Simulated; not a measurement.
# ZnSe (Stilleite, F-43m) under biaxial strain in the (001) plane, part 2 of 3

Aim: how do the optical modes of ZnSe (Stilleite, F-43m) shift and split under this strain?

DFT PBE, scalar-relativistic, plane waves, PAW; PAW set soft_1.

So far. Step 3 (Tight relaxation): The forces vanish by symmetry and the pressure is 0.007 GPa, within the tolerances set. The cell now holds 23.55 Å³/atom.

## 4. Modes at rest

The modes at rest are the reference of the series, and the response to a field gives the dielectric tensor and the Born charges.

input.yaml reads:

```yaml
crystal:
  lattice:
    - [0.0, 2.8663145182, 2.8663145182]
    - [2.8663145182, 0.0, 2.8663145182]
    - [2.8663145182, 2.8663145182, 0.0]
  atoms:
    - { symbol: Zn, position: [0.0, 0.0, 0.0] }
    - { symbol: Se, position: [0.75, 0.75, 0.75] }
kpoints:
  mp_grid: { grid: [12, 12, 12] }
hamiltonian:
  xc: pbe
  pseudopotentials: { kind: paw, paw: { folder: soft_1 } }
scf:
  occupations: { method: fixed }
output:
  eigenvalues: true
phonons:
  method: dfpt
  dielectric: true
  rigid_motions: translations
```

On the command line:

```
dft run input.yaml --threads 4 --pin off --max-ram 10240MiB --backend cpu --events-out ev --progress --plain --runs-dir out
```

Numbers of over 12 decimals in the logs are rounded to 6 here.

The program printed:

```text
[...]
Crystal: 2 atoms, lattice volume = 47.098 Å³
Basis set: ecut = 420 eV, 941 PW (Γ), exchange–correlation on 60×60×60 points (8 copies of the dense FFT grid, shifted against one another)
Bands: 18, of which v1, the nominal top of the filled ones, is band 14 counted from 1 (13 counted from 0)
Symmetry: 24 space group operations
k-points: 280 of 1728 (irreducible under 4 space group operations, time reversal used)
[...]
SCF iter   1: F=—  HF=-8789.892908 eV  |F-HF|=—  |Δ(HF+E_count)|=         —  Δρ=6.11e-2  dr2=1.08e0  ethr=3.10e-3  ⟨swp⟩=4.4  Hψ=24395  notcnv=0  defer=460
[...]
SCF iter  10: F=-8789.548652 eV  HF=-8789.548652 eV  |F-HF|=0.00e0  |Δ(HF+E_count)|=  4.91e-11  Δρ=5.78e-8  dr2=1.39e-12  ethr=1.00e-12  ⟨swp⟩=8.5  Hψ=31603  notcnv=0
SCF 1 converged in 10 iterations: F = -8789.548652 eV  dr2 = 1.39e-12
[...]
NSCF: frozen V_eff on 1 k-points
DFPT response loops at Γ: preconditioner auto → none (the input reference at scf.mixing.eps_inf says where Resta's filter doesn't serve); β = 0.50; Broyden in place of MSR1
── the response to a field inside a basis, on 14×14×14 k-points: an SCF that follows is theirs, and a resumed run solves both again ──
Bands: 15, of which v1, the nominal top of the filled ones, is band 14 counted from 1 (13 counted from 0)
k-points: 280
[...]
Eigensolver: Dense (280 Hₖ)
SCF iter   1: F=—  HF=-8789.547325 eV  |F-HF|=—  |Δ(HF+E_count)|=         —  Δρ=2.28e-4  dr2=8.63e-6  ethr=1.00e-1
[...]
SCF iter   4: F=-8789.547324 eV  HF=-8789.547324 eV  |F-HF|=2.10e-8  |Δ(HF+E_count)|=   7.28e-6  Δρ=1.34e-5  dr2=4.43e-8  ethr=3.08e-8
SCF 1 converged in 4 iterations: F = -8789.547324 eV  dr2 = 4.43e-8
[...]
WARN: field response: ε∞ stands inside a basis, on 14×14×14 points; the force constants stand on the 12×12×12 k-mesh, whose period is 12.09 times the interband length at k = (0.0000, 0.0000, 0.0000), direct gap 1.150 eV, under 14: take them and everything formed from them as unconverged, and compare with a denser kpoints.mp_grid
SCF converged after 10 iterations
Free energy (F): -8789.548652 eV
[...]
Internal energy: -8789.548652 eV  (E = F + TS)
E sigma→0 (E₀):  -8789.548652 eV
Fermi energy:    6.088519 eV
[...]
--- Band table (eV; the first three rows and the last of 280) ---
  k-point 0: bands = [... 10 lower, 0.0052, 6.0885, 6.0885, 6.0885, 7.2385, 11.9063, 11.9063, 11.9063]
  k-point 1: bands = [... 10 lower, 0.0046, 5.3484, 6.0219, 6.0219, 7.8551, 11.8288, 12.0224, 12.0224]
  k-point 2: bands = [... 10 lower, 0.0038, 4.2256, 5.8513, 5.8513, 8.5173, 11.9240, 12.2913, 12.2913]
  k-point 279: bands = [... 10 lower, 0.2790, 1.5679, 3.4660, 3.5829, 11.4747, 11.5723, 12.9802, 13.8046]
--- Phonons (Γ-DFPT): 2 representative perturbations + reference, on 280 of 1728 k-points (Σ response iterations 6) ---
  k mesh reduced under 4 symmetry operations, with k and −k counted as one. Each operation leaves every solved perturbation unchanged. A smaller set is not considered because the run solves the response to a homogeneous field
  ASR residual: 2.969e-5 → 0.000e0 eV/Å²; symmetrization residual: 2.534e-6 eV/Å²
  ASR residual per site (eV/Å²): 3.87e-6 2.97e-5
  Γ frequencies (cm⁻¹): 0.00 0.00 0.00 194.64 194.64 194.64
  ε∞ (high-frequency dielectric tensor):
        7.361697    -0.000000    -0.000000
       -0.000000     7.361697     0.000000
       -0.000000     0.000000     7.361697
  ε⁰ (static dielectric tensor: ions relaxed, cell fixed):
       10.763085    -0.000000    -0.000000
       -0.000000    10.763085     0.000000
       -0.000000     0.000000    10.763085
  ε⁰ − ε∞ (ionic part):
        3.401388    -0.000000    -0.000000
       -0.000000     3.401388     0.000000
       -0.000000     0.000000     3.401388
  softest optical mode at Γ: 194.64 cm⁻¹; the repairs (sum rule, projections) moved no ω² at Γ by more than (0.41 cm⁻¹)²
  Born effective charges Z* (e; rows j = field, columns β = displacement):
    site 0:
         2.10036    0.00000   -0.00000
        -0.00000    2.10036   -0.00000
         0.00000    0.00000    2.10036
    site 1:
        -2.10036   -0.00000    0.00000
         0.00000   -2.10036    0.00000
        -0.00000   -0.00000   -2.10036
  Z* charge neutrality: 6.243e-4 e pre-enforcement
  solved inside a basis spanned on kpoints, on 14×14×14 k-points transformed towards the longest dipole: ε∞ is read to err by 2.0e-2, Z* by 1.7e-2 e (field_mesh: kpoints solves on kpoints); Z* is corrected for what the basis lacks
  optical modes at Γ without the LO–TO term, one row a degenerate level:
      ω (cm⁻¹)  modes    IR ((D/Å)²/amu)
        194.64      3             8.5365
  optical modes at Γ + LO–TO along q̂ = [1.0000, 0.0000, 0.0000]:
      ω (cm⁻¹)  modes    IR ((D/Å)²/amu)
        194.64      2             5.6910
        235.35      1             2.8455
  optical modes at Γ + LO–TO along q̂ = [0.0000, 1.0000, 0.0000]:
      ω (cm⁻¹)  modes    IR ((D/Å)²/amu)
        194.64      2             5.6910
        235.35      1             2.8455
  optical modes at Γ + LO–TO along q̂ = [0.0000, 0.0000, 1.0000]:
      ω (cm⁻¹)  modes    IR ((D/Å)²/amu)
        194.64      2             5.6910
        235.35      1             2.8455
```

Wall time 1.9 min (4 threads of AMD EPYC (Zen 3), shared host); peak memory 1.4 GiB.

In the SCF lines HF is the Harris–Foulkes energy and dr2 the Hartree energy of the density residual, in eV; the loop may stop once dr2 is under the threshold and the program's other checks hold. Hψ counts applications of the Hamiltonian.

This step gave:

- sum-rule residual before enforcement: 2.97e-5 eV/Å²
- miss of the charge sum rule: 6.24e-4 e
- estimated error of the dielectric tensor: 0.02015
- estimated error of the Born charges: 0.01689 e
- point group: -43m
- highest optical mode at the zone centre (no LO-TO term): 194.6 cm⁻¹
- lowest optical zone-centre mode: 194.6 cm⁻¹
- mean high-frequency dielectric constant: 7.362
- largest Born charge (third of the trace): 2.100 e
- mean static dielectric constant: 10.76
- top of the zone-centre spectrum with the field: 235.3 cm⁻¹

Without the LO-TO term. Patterns of degenerate modes are one choice out of their space. Modes at Γ, with each element's share of the kinetic energy:

| mode | frequency (cm⁻¹) | symmetry | Zn % | Se % |
| --- | --- | --- | --- | --- |
| 1 | 0.0 | acoustic | 45 | 55 |
| 2 | 0.0 | acoustic | 45 | 55 |
| 3 | 0.0 | acoustic | 45 | 55 |
| 4 | 194.6 | T2 | 55 | 45 |
| 5 | 194.6 | T2 | 55 | 45 |
| 6 | 194.6 | T2 | 55 | 45 |

Displacements in mode 6 (194.6 cm⁻¹), the largest set to 1:
```
Zn1  0.00 -0.06  1.00
Se2  0.00  0.05 -0.83
```

Optical modes at the zone centre, without and with the macroscopic field of the longitudinal modes; each column is sorted by frequency, so a row need not hold one and the same mode. Modes with and without the field, by row:

| rank among optical modes | no field (cm⁻¹) | q along (1, 0, 0) (cm⁻¹) |
| --- | --- | --- |
| 1 | 194.6 | 194.6 |
| 2 | 194.6 | 194.6 |
| 3 | 194.6 | 235.3 |

Born charge (rows field, columns displacement) (e), principal values of the symmetric part by kind of site:

| atom | atoms with these values | low | middle | high | mean |
| --- | --- | --- | --- | --- | --- |
| Zn1 | 1 | 2.10 | 2.10 | 2.10 | 2.10 |
| Se2 | 1 | -2.10 | -2.10 | -2.10 | -2.10 |

In full for Zn1:

```
2.10 0.00 0.00
0.00 2.10 0.00
0.00 0.00 2.10
```

High-frequency dielectric tensor:

```
7.36 0.00 0.00
0.00 7.36 0.00
0.00 0.00 7.36
```

Static dielectric tensor (ions relaxed, fixed cell):

```
10.76  0.00  0.00
 0.00 10.76  0.00
 0.00  0.00 10.76
```

Transverse modes. Infrared lines, with heights relative to the strongest:

```csv
position (cm⁻¹),label,relative intensity
195,T2,100
```

Before it was imposed, the acoustic sum rule was missed by 3.0e-5 eV/Å² and the charge sum rule by 6.2e-4 e. Small misses are needed for a sound result but don't prove that mesh and cutoff are converged. The lowest optical mode is real, 195 cm⁻¹.

The log warns of the k mesh: “the force constants stand on the 12×12×12 k-mesh, whose period is 12.09 times the interband length at k = (0.0000, 0.0000, 0.0000), direct gap 1.150 eV, under 14: take them and everything formed from them as unconverged”. So the frequencies of this run count as unconverged too.

## 5. Relaxation of a member: biaxial strain of +4 % in the (001) plane

The cell takes a biaxial strain of +4 % in the (001) plane. The strained lengths are held, while the rest of the cell and the atoms relax.

input.yaml reads:

```yaml
crystal:
  lattice:
    - [0.0, 2.980967099, 2.7669610972]
    - [2.980967099, 0.0, 2.7669610972]
    - [2.980967099, 2.980967099, 0.0]
  atoms:
    - { symbol: Zn, position: [0.0, 0.0, 0.0] }
    - { symbol: Se, position: [0.75, 0.75, 0.75] }
  conventional_axes: [[-1, 1, 1], [1, -1, 1], [1, 1, -1]]
kpoints:
  mp_grid: { grid: [12, 12, 12] }
hamiltonian:
  xc: pbe
  pseudopotentials: { kind: paw, paw: { folder: soft_1 } }
scf:
  occupations: { method: gaussian, width: 0.02 }
output:
  forces: true
  stress: true
  eigenvalues: true
relax:
  adjacent_minimum: "off"
  f_tol: 0.001
  max_steps: 60
  cell: { stress_tol: 0.01, fix: [a, b, gamma] }
```

The program printed:

```text
[...]
Crystal: 2 atoms, lattice volume = 49.175 Å³
Basis set: ecut = 420 eV, 949 PW (Γ), exchange–correlation on 60×60×60 points (8 copies of the dense FFT grid, shifted against one another)
Bands: 18, of which v1, the nominal top of the filled ones, is band 14 counted from 1 (13 counted from 0)
Symmetry: 8 space group operations
[...]
k-points: 163 of 1728 (time reversal used)
[...]
k-point 162: bands = [... 10 lower, -0.1075, 1.5568, 3.4689, 3.4689, 8.6309, 8.6355, 16.4330, 16.4482]
--- Relaxed structure (3 steps of the walk, 3 accepted, 1 SCFs on fresh bases) ---
[...]
cell:  # Å, volume = 48.5674 Å³
    - [0, 2.980967099, 2.732751]
    - [2.980967099, 0, 2.732751]
    - [2.980967099, 2.980967099, 0]
  atoms:
    - { symbol: Zn, position: [0, 0, 0] }
    - { symbol: Se, position: [0.75, 0.75, 0.750000] }
[key lines of the parts left out:]
SCF converged after 7 iterations
Free energy (F): -8789.516877 eV
Fermi energy:    6.278667 eV
P = ⅓ Tr σ = -1.7397 GPa (-17.397 kbar)
```

It took 25 s on 4 threads; peak memory 0.54 GiB.

Step by step:

```csv
step,energy less that of the first step (eV),largest force component (eV/Å),pressure (GPa),volume (Å³)
1,0.0000,0.0000,-2.30,49.18
2,-0.0014,0.0000,-1.93,48.77
3,-0.0017,0.0000,-1.74,48.57
4*,-0.0014,0.0000,-1.74,48.57
```

Relaxation steps marked * repeat the geometry before them on a plane-wave basis chosen anew for their cell, so energy and pressure can jump there.

Forces are held to the 8 operations that the run works with; a distortion that breaks them can't arise in this run.

```csv
"conventional cell, symmetrised",before,after,change
a (Å),4.216,4.216,+0.0 %
b (Å),4.216,4.216,+0.0 %
c (Å),5.534,5.466,-1.2 %
volume (Å³/atom),24.59,24.28,-1.2 %
```

The relaxed structure:

```xyz
2
Lattice="0.0000 2.9810 2.7328 2.9810 0.0000 2.7328 2.9810 2.9810 0.0000" Properties=species:S:1:pos:R:3 pbc="T T T"
Zn    0.0000    0.0000    0.0000
Se    4.4715    4.4715    4.0991
```

Numbers from this step:

* pressure: -1.740 GPa
* gap on the k-mesh: 0.8370 eV
* volume per atom: 24.28 Å³

The forces vanish by symmetry.

## 6. Zone-centre modes of the member: biaxial strain of +4 % in the (001) plane

The zone-centre modes follow for biaxial strain of +4 % in the (001) plane, with the response to a field.

input.yaml, the sections that differ from step 5:

```yaml
crystal:
  lattice:
    - [0.0, 2.980967099, 2.7327513662]
    - [2.980967099, 0.0, 2.7327513662]
    - [2.980967099, 2.980967099, 0.0]
  atoms:
    - { symbol: Zn, position: [0.0, 0.0, 0.0] }
    - { symbol: Se, position: [0.75, 0.75, 0.75] }
scf:
  occupations: { method: fixed }
output:
  eigenvalues: true
phonons:
  method: dfpt
  dielectric: true
  rigid_motions: translations
# kpoints, hamiltonian: as in step 5
# relax: removed
```

The program printed:

```text
[...]
Crystal: 2 atoms, lattice volume = 48.567 Å³
Basis set: ecut = 420 eV, 949 PW (Γ), exchange–correlation on 60×60×60 points (8 copies of the dense FFT grid, shifted against one another)
Bands: 18, of which v1, the nominal top of the filled ones, is band 14 counted from 1 (13 counted from 0)
Symmetry: 8 space group operations
k-points: 868 of 1728 (irreducible under 1 space group operation, time reversal used)
[...]
SCF iter   1: F=—  HF=-8789.868575 eV  |F-HF|=—  |Δ(HF+E_count)|=         —  Δρ=6.07e-2  dr2=1.10e0  ethr=3.10e-3  ⟨swp⟩=4.2  Hψ=74574  notcnv=0  defer=1470
[...]
SCF iter  10: F=-8789.516877 eV  HF=-8789.516877 eV  |F-HF|=0.00e0  |Δ(HF+E_count)|=  4.73e-11  Δρ=5.53e-8  dr2=1.01e-12  ethr=1.00e-12  ⟨swp⟩=8.1  Hψ=95548  notcnv=0
SCF 1 converged in 10 iterations: F = -8789.516877 eV  dr2 = 1.01e-12
[...]
Bands: 15, of which v1, the nominal top of the filled ones, is band 14 counted from 1 (13 counted from 0)
k-points: 735
[...]
Eigensolver: Dense (735 Hₖ)
SCF iter   1: F=—  HF=-8789.516278 eV  |F-HF|=—  |Δ(HF+E_count)|=         —  Δρ=2.61e-4  dr2=1.20e-5  ethr=1.00e-1
[...]
SCF iter   4: F=-8789.516275 eV  HF=-8789.516275 eV  |F-HF|=2.88e-8  |Δ(HF+E_count)|=   9.74e-6  Δρ=1.50e-5  dr2=5.84e-8  ethr=4.29e-8
SCF 1 converged in 4 iterations: F = -8789.516275 eV  dr2 = 5.84e-8
[...]
SCF converged after 10 iterations
Free energy (F): -8789.516877 eV
[...]
Internal energy: -8789.516877 eV  (E = F + TS)
E sigma→0 (E₀):  -8789.516877 eV
Fermi energy:    5.860181 eV
[...]
--- Band table (eV; the first three rows and the last of 868) ---
  k-point 0: bands = [... 10 lower, -0.3176, 5.6054, 5.6054, 5.8602, 6.6972, 11.5327, 11.5812, 11.5812]
  k-point 1: bands = [... 10 lower, -0.3187, 4.9378, 5.5325, 5.7338, 7.3314, 11.4087, 11.6795, 11.7203]
  k-point 2: bands = [... 10 lower, -0.3209, 3.8608, 5.3458, 5.5944, 8.0038, 11.3906, 11.8802, 12.0698]
  k-point 867: bands = [... 10 lower, -0.1874, 0.8947, 4.7071, 5.1366, 8.0547, 11.7931, 12.5031, 14.0964]
[...]
k mesh reduced under 1 symmetry operation, with k and −k counted as one. Each operation leaves every solved perturbation unchanged. A smaller set is not considered because the run solves the response to a homogeneous field
  ASR residual: 3.972e-5 → 0.000e0 eV/Å²; symmetrization residual: 5.283e-6 eV/Å²
  ASR residual per site (eV/Å²): 1.05e-5 3.97e-5
  Γ frequencies (cm⁻¹): 0.00 0.00 0.00 181.16 182.65 182.65
  ε∞ (high-frequency dielectric tensor):
        7.684838    -0.000000    -0.000000
       -0.000000     7.684838     0.000000
       -0.000000     0.000000     7.414326
  ε⁰ (static dielectric tensor: ions relaxed, cell fixed):
       12.027726    -0.000000    -0.000000
       -0.000000    12.027726    -0.000000
       -0.000000    -0.000000    10.753057
  ε⁰ − ε∞ (ionic part):
        4.342888     0.000000     0.000000
        0.000000     4.342888    -0.000000
        0.000000    -0.000000     3.338731
[...]
Born effective charges Z* (e; rows j = field, columns β = displacement):
    site 0:
         2.26163    0.00000    0.00000
         0.00000    2.26163    0.00000
         0.00000    0.00000    1.96684
    site 1:
        -2.26163    0.00000    0.00000
         0.00000   -2.26163    0.00000
         0.00000    0.00000   -1.96684
  Z* charge neutrality: 8.225e-4 e pre-enforcement
[...]
optical modes at Γ without the LO–TO term, one row a degenerate level:
      ω (cm⁻¹)  modes    IR ((D/Å)²/amu)
        181.16      1             2.4952
        182.65      2             6.5984
  optical modes at Γ + LO–TO along q̂ = [1.0000, 0.0000, 0.0000]:
      ω (cm⁻¹)  modes    IR ((D/Å)²/amu)
        181.16      1             2.4952
        182.65      1             3.2992
        228.51      1             3.2992
  optical modes at Γ + LO–TO along q̂ = [0.0000, 1.0000, 0.0000]:
      ω (cm⁻¹)  modes    IR ((D/Å)²/amu)
        181.16      1             2.4952
        182.65      1             3.2992
        228.51      1             3.2992
  optical modes at Γ + LO–TO along q̂ = [0.0000, 0.0000, 1.0000]:
      ω (cm⁻¹)  modes    IR ((D/Å)²/amu)
        182.65      2             6.5984
        218.17      1             2.4952
```

It took 6 min on 4 threads; peak memory 3.5 GiB; 22 min of CPU time.

This step gave:

```yaml
sum_rule_residual_before_enforcement: 3.97e-5 eV/Å²
miss_of_the_charge_sum_rule: 8.22e-4 e
estimated_error_of_the_dielectric_tensor: 0.02123
estimated_error_of_the_born_charges: 0.01725 e
point_group: -42m
highest_optical_mode_at_the_zone_centre_no_lo_to_term: 182.7 cm⁻¹
lowest_optical_zone_centre_mode: 181.2 cm⁻¹
mean_high_frequency_dielectric_constant: 7.595
largest_born_charge_third_of_the_trace: 2.163 e
mean_static_dielectric_constant: 11.60
top_of_the_zone_centre_spectrum_with_the_field: 228.5 cm⁻¹
```

Without the LO-TO term. Patterns of degenerate modes are one choice out of their space. Modes at Γ, with each element's share of the kinetic energy:

```
mode  frequency (cm⁻¹)  symmetry  Zn %  Se %
   1               0.0  acoustic    45    55
   2               0.0  acoustic    45    55
   3               0.0  acoustic    45    55
   4             181.2        B2    55    45
   5             182.7         E    55    45
   6             182.7         E    55    45
```

Transverse modes. Infrared lines, with heights relative to the strongest:

```csv
position (cm⁻¹),relative intensity
181,38
183,100
```

Without the LO-TO term the lowest optical mode is real, 181 cm⁻¹, and the highest lies at 182.7 cm⁻¹.

The log warns of the k mesh: “the force constants stand on the 12×12×12 k-mesh, whose period is 11.33 times the interband length at k = (0.0000, 0.0000, 0.0000), direct gap 0.837 eV, under 14: take them and everything formed from them as unconverged”. So the frequencies of this run count as unconverged too.

## 7. Relaxation of a member: biaxial strain of -4 % in the (001) plane

The cell takes a biaxial strain of -4 % in the (001) plane. The strained lengths are held, while the rest of the cell and the atoms relax.

input.yaml reads:

```yaml
crystal:
  lattice:
    - [0.0, 2.7516619374, 2.9622657746]
    - [2.7516619374, 0.0, 2.9622657746]
    - [2.7516619374, 2.7516619374, 0.0]
  atoms:
    - { symbol: Zn, position: [0.0, 0.0, 0.0] }
    - { symbol: Se, position: [0.75, 0.75, 0.75] }
  conventional_axes: [[-1, 1, 1], [1, -1, 1], [1, 1, -1]]
kpoints:
  mp_grid: { grid: [12, 12, 12] }
hamiltonian:
  xc: pbe
  pseudopotentials: { kind: paw, paw: { folder: soft_1 } }
scf:
  occupations: { method: gaussian, width: 0.02 }
output:
  forces: true
  stress: true
  eigenvalues: true
relax:
  adjacent_minimum: "off"
  f_tol: 0.001
  max_steps: 60
  cell: { stress_tol: 0.01, fix: [a, b, gamma] }
```

The program printed:

```text
[...]
Crystal: 2 atoms, lattice volume = 44.858 Å³
Basis set: ecut = 420 eV, 901 PW (Γ), exchange–correlation on 60×60×54 points (8 copies of the dense FFT grid, shifted against one another)
Bands: 18, of which v1, the nominal top of the filled ones, is band 14 counted from 1 (13 counted from 0)
Symmetry: 8 space group operations
[...]
k-points: 163 of 1728 (time reversal used)
[...]
k-point 162: bands = [... 10 lower, 0.5224, 1.5173, 4.7164, 4.7164, 9.8643, 10.5842, 16.7668, 17.8918]
--- Relaxed structure (3 steps of the walk, 3 accepted, 1 SCFs on fresh bases) ---
[...]
cell:  # Å, volume = 45.3329 Å³
    - [0, 2.7516619374, 2.993598]
    - [2.7516619374, 0, 2.993598]
    - [2.7516619374, 2.7516619374, 0]
  atoms:
    - { symbol: Zn, position: [0, 0, 0] }
    - { symbol: Se, position: [0.750000, 0.750000, 0.750000] }
[key lines of the parts left out:]
SCF converged after 8 iterations
Free energy (F): -8789.510797 eV
Fermi energy:    7.282443 eV
P = ⅓ Tr σ = 2.2331 GPa (22.331 kbar)
```

It took 29 s on 4 threads; peak memory 0.52 GiB; 1.7 min of CPU time.

Relaxation path:

```csv
step,energy less that of the first step (eV),largest force component (eV/Å),pressure (GPa),volume (Å³)
1,0.0000,0.0000,2.98,44.86
2,-0.0013,0.0000,2.45,45.19
3,-0.0014,0.0000,2.23,45.33
4*,-0.0016,0.0000,2.23,45.33
```

Relaxation steps marked * repeat the geometry before them on a plane-wave basis chosen anew for their cell, so energy and pressure can jump there.

Forces are held to the 8 operations that the run works with; a distortion that breaks them can't arise in this run.

| conventional cell, symmetrised | before | after | change |
| --- | --- | --- | --- |
| a (Å) | 3.891 | 3.891 | -0.0 % |
| b (Å) | 3.891 | 3.891 | -0.0 % |
| c (Å) | 5.925 | 5.987 | +1.1 % |
| volume (Å³/atom) | 22.43 | 22.67 | +1.1 % |

The relaxed structure:

```xyz
2
Lattice="0.0000 2.7517 2.9936 2.7517 0.0000 2.9936 2.7517 2.7517 0.0000" Properties=species:S:1:pos:R:3 pbc="T T T"
Zn    0.0000    0.0000    0.0000
Se    4.1275    4.1275    4.4904
```

This step gave:

```yaml
pressure: 2.233 GPa
gap_on_the_k_mesh: 1.148 eV
volume_per_atom: 22.67 Å³
```

The forces vanish by symmetry.

[end of part 2 of 3]

[Logs are printed without paths, hosts, clocks, repeated set-up lines and the standing remarks that a program may print on its own settings, such as how far it seeks lower states.]

[Hosts, paths, dates, database ids (printed as entryN), source tags and the programs' standing remarks are cut or masked in the printed files.]
